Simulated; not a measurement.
# EuAs2Rh2: parallel and opposed starts, part 2 of 2

Aim: find out whether EuAs2Rh2 carries moments, and which collinear order costs least.

Plane-wave spin-polarised DFT; first run at PBEsol with U = 6 eV on Eu f; each input names its own settings.

So far, largest site moment (μB): step 2 (run 1 (ferro +)) 6.93; step 3 (start 2: antiferro q=(0,0,1/2) +−) 6.92.

In doubt: couplings from runs with rigid moments are approximate, which bears on exchange couplings and what follows from them.

## 4. Start 3: antiferro q=(1/2,1/2,1/2) +−

Level of this step: PBEsol with U = 6 eV on Eu f; plane-wave spin-polarised DFT, collinear, default PAW files, self-consistent single point.

A self-consistent run from these starting moments shows which magnetic state they lead to.

The cell is doubled to 10 atoms to hold this order.

This run holds the same structure in another cell (a 6.340 → 12.680 Å, b 6.340 → 11.295 Å, c 12.680 → 4.075 Å, α 142.5 → 90.0°, β 142.5 → 71.3°, γ 54.1 → 27.0°).

File input.yaml:

```yaml
crystal:
  lattice:
    - [-4.075, 4.075, 11.295]
    - [0.0, 0.0, 11.295]
    - [0.0, 4.075, 0.0]
  atoms:
    - { symbol: Eu, position: [0.0, 0.0, 0.0], spin: 7.0 }
    - { symbol: Eu, position: [0.5, 0.0, 0.0], spin: -7.0 }
    - { symbol: As, position: [0.0, 0.63255197, 0.0] }
    - { symbol: As, position: [0.5, 0.63255197, 0.0] }
    - { symbol: As, position: [0.0, 0.36744803, 0.0] }
    - { symbol: As, position: [0.5, 0.36744803, 0.0] }
    - { symbol: Rh, position: [0.0, 0.25, 0.5] }
    - { symbol: Rh, position: [0.5, 0.25, 0.5] }
    - { symbol: Rh, position: [0.5, 0.75, 0.5] }
    - { symbol: Rh, position: [0.0, 0.75, 0.5] }
magnetization:
  spin_polarized: true
kpoints:
  mp_grid: { grid: [7, 14, 14] }
hamiltonian:
  xc: pbesol
  hubbard:
    sites: [{ species: Eu, l: f, u_eff: 6.0 }]
    projectors: ortho-atomic
scf:
  occupations: { method: fermi_dirac, width: 0.15 }
  lower_state_search: "off"
checkpoint:
  write: ground.run
  compress: false
  write_wavefunctions: false
  write_every: 100000
```

The run is started by

```
dft run input.yaml --threads 8 --pin off --max-ram 15360MiB --backend cpu --events-out ev --progress --plain --runs-dir out
```

Numbers of over 12 decimals in the logs are rounded to 6 here.

What it wrote:

```text
[...]
Crystal: 10 atoms, lattice volume = 187.561 Å³
Basis set: ecut = 420 eV, 3669 PW (Γ), FFT grids on a1−a2−a3, a2, a3
Bands: 106, of which v1, the nominal top of the filled ones, is band 81 counted from 1 (80 counted from 0)
Symmetry: 16 space group operations
[...]
k-points: 144 of 1372
[...]
Starting moments: Σ|m| = 14 μB on 2 of 10 sites
[...]
k-point 1 ↑: bands = [... 77 lower, 14.8597, 15.5543, 15.8238, 15.8687, 16.0071, 16.0096, 17.1213, 17.5413, ... 23 higher]
  k-point 2 ↑: bands = [... 77 lower, 14.5232, 15.7833, 15.8425, 15.9781, 15.9979, 16.0303, 16.4960, 17.4646, ... 23 higher]
  k-point 143 ↓: bands = [... 77 lower, 14.3715, 14.5782, 15.5329, 15.8575, 15.9504, 16.1985, 17.5669, 17.7664, ... 23 higher]
Occupation matrices written to <dir>
[key lines of the parts left out:]
SCF converged after 20 iterations (17 of them on 106 bands)
Magnetization: 0.0000 μB (81.0000 up, 81.0000 down)
Free energy (F): -61943.783824 eV
Fermi energy:    15.887778 eV
```

Wall time 72 s (8 threads of Arm Neoverse V2, shared host); peak memory 4.4 GiB; 9.4 min of CPU time.

Site moment by atom:

```tsv
atom	site moment (μB)
Eu1	6.93
Eu2	-6.93
As3	0.01
As4	-0.01
As5	0.01
As6	-0.01
Rh7	0.00
Rh8	0.00
Rh9	0.00
Rh10	0.00
```

The run ends antiferromagnetic, with moments up to 6.93 μB, 0.782 meV an atom below the first run in free energy.

## 5. Run 4 (antiferro q=(0,1/2,0) +−)

The density is converged from the given moments; the state reached depends on that start.

This order needs a doubled cell of 10 atoms.

This run holds the same structure in another cell (a 12.680 → 6.340 Å, b 11.295 → 12.680 Å, c 4.075 → 6.340 Å, α 90.0 → 142.5°, β 71.3 → 142.5°, γ 27.0 → 54.1°).

input.yaml, the sections that differ from step 4:

```yaml
crystal:
  lattice:
    - [-2.0375, 2.0375, 5.6475]
    - [4.075, -4.075, 11.295]
    - [2.0375, 2.0375, -5.6475]
  atoms:
    - { symbol: Eu, position: [0.0, 0.0, 0.0], spin: 7.0 }
    - { symbol: Eu, position: [0.0, 0.5, 0.0], spin: -7.0 }
    - { symbol: As, position: [0.63255197, 0.316275985, 0.0] }
    - { symbol: As, position: [0.63255197, 0.816275985, 0.0] }
    - { symbol: As, position: [0.36744803, 0.183724015, 0.0] }
    - { symbol: As, position: [0.36744803, 0.683724015, 0.0] }
    - { symbol: Rh, position: [0.75, 0.125, 0.5] }
    - { symbol: Rh, position: [0.75, 0.625, 0.5] }
    - { symbol: Rh, position: [0.25, 0.375, 0.5] }
    - { symbol: Rh, position: [0.25, 0.875, 0.5] }
kpoints:
  mp_grid: { grid: [14, 7, 14] }
# magnetization, hamiltonian, scf, checkpoint: as in step 4
```

What it wrote:

```text
[...]
Crystal: 10 atoms, lattice volume = 187.561 Å³
Basis set: ecut = 420 eV, 3683 PW (Γ), FFT grids on a1+a3, a2+2a3, a3
Bands: 106, of which v1, the nominal top of the filled ones, is band 81 counted from 1 (80 counted from 0)
Symmetry: 4 space group operations
[...]
k-points: 372 of 1372
[...]
Starting moments: Σ|m| = 14 μB on 2 of 10 sites
[...]
k-point 1 ↑: bands = [... 77 lower, 14.5953, 14.7346, 15.8273, 15.9367, 16.0137, 16.4249, 17.0626, 17.1689, ... 23 higher]
  k-point 2 ↑: bands = [... 77 lower, 14.3703, 14.5267, 15.7594, 15.8521, 16.0016, 16.2232, 16.4906, 16.9838, ... 23 higher]
  k-point 371 ↓: bands = [... 77 lower, 14.9723, 15.2751, 16.0300, 16.1355, 16.4299, 16.6371, 17.1419, 17.4120, ... 23 higher]
Occupation matrices written to <dir>
[key lines of the parts left out:]
SCF converged after 17 iterations (14 of them on 106 bands)
Magnetization: 0.0000 μB (81.0000 up, 81.0000 down)
Free energy (F): -61943.766676 eV
Fermi energy:    15.891437 eV
```

It took 2.5 min on 8 threads; peak memory 9.7 GiB; 20 min of CPU time.

The run ends antiferromagnetic, with moments up to 6.92 μB, 0.932 meV an atom above the first run in free energy.

## 6. Ranking

Lowest of the starts tried; no proof of the ground state. Ranking, by row:

```tsv
typed order	final state	order kept	energy over the lowest (meV an atom)	energy (meV a magnetic atom)	largest moment (μB)	net moment (μB a cell)	atoms
antiferro q=(1/2,1/2,1/2) +-	antiferromagnetic	yes	0	0	6.934	0	10
ferro +	ferromagnetic	yes	0.782	3.912	6.932	7.194	5
antiferro q=(0,0,1/2) +-	antiferromagnetic	yes	1.568	7.84	6.92	0	10
antiferro q=(0,1/2,0) +-	antiferromagnetic	yes	1.715	8.574	6.919	0	10
```

## 7. Against a Heisenberg model

Couplings from a run on the lowest state (rigid moments), for some of the shells:

```tsv
pair	distance (Å)	mean J (meV)	range within the shell (meV)
Eu–Eu	4.08	0.898	0
Eu–Eu	5.76	0.347	0
Eu–Eu	6.34	-0.0780	0
Eu–Eu	8.15	0.0592	0
Eu–Eu	8.57	-0.0524	0
Eu–Eu	9.11	-0.0247	0
Eu–Eu	10.33	-0.0240	0
Eu–Eu	11.29	-0.0355	0
```

With E = −Σ J e·e over ordered pairs, summed pair by pair out to 11.53 Å, the orders cost (meV a magnetic atom):

```tsv
typed order	self-consistent	from the couplings
antiferro q=(1/2,1/2,1/2) +-	0.0	0.0
ferro +	3.9	3.3
antiferro q=(0,0,1/2) +-	7.8	8.4
antiferro q=(0,1/2,0) +-	8.6	7.7
```

## 8. What came out

```
lowest state found                : antiferromagnetic (typed antiferro q=(1/2,1/2,1/2) +−)
largest site moment in that state : 6.93 μB
net moment a cell in that state   : 0 μB
next state                        : ferromagnetic, 3.91 meV a magnetic atom higher
```

Of the runs that finished, the antiferromagnetic state from the start «antiferro q=(1/2,1/2,1/2) +−» lies lowest, with moments up to 6.93 μB, 3.9 meV a magnetic atom below the next, a ferromagnetic state. The moments on Eu change by no more than 1 % between the orders, so they keep their size. The couplings rank the orders otherwise than the self-consistent runs; why was not tested. These are free energies at a smearing of 0.15 eV.

Caveats: Only free energies at a smearing of 0.15 eV are compared; with states at the Fermi level the differences shift at zero width. Only the starts of this study were tried, which is no proof of the ground state: further patterns and wavevectors are not in the ranking. The cell is a database entry; whether it is the phase that this substance takes at low temperature was not checked, so the results belong to this structure alone. The program's own search for lower states was off in the run that this rests on. The 4f shell is half filled, so it carries no orbital moment to first order.

[Logs and program files are shortened in this print: banners, set-up blocks, solver, clock and traceback lines can be left out without a mark of their own.]

[Logs are printed without paths, hosts, clocks, repeated set-up lines and the standing remarks that a program may print on its own settings, such as how far it seeks lower states.]

[Hosts, paths, dates, database ids (printed as entryN), source tags and the programs' standing remarks are cut or masked in the printed files.]

[Where a cell is said to come from a database of computed structures, the database is the Materials Project.]
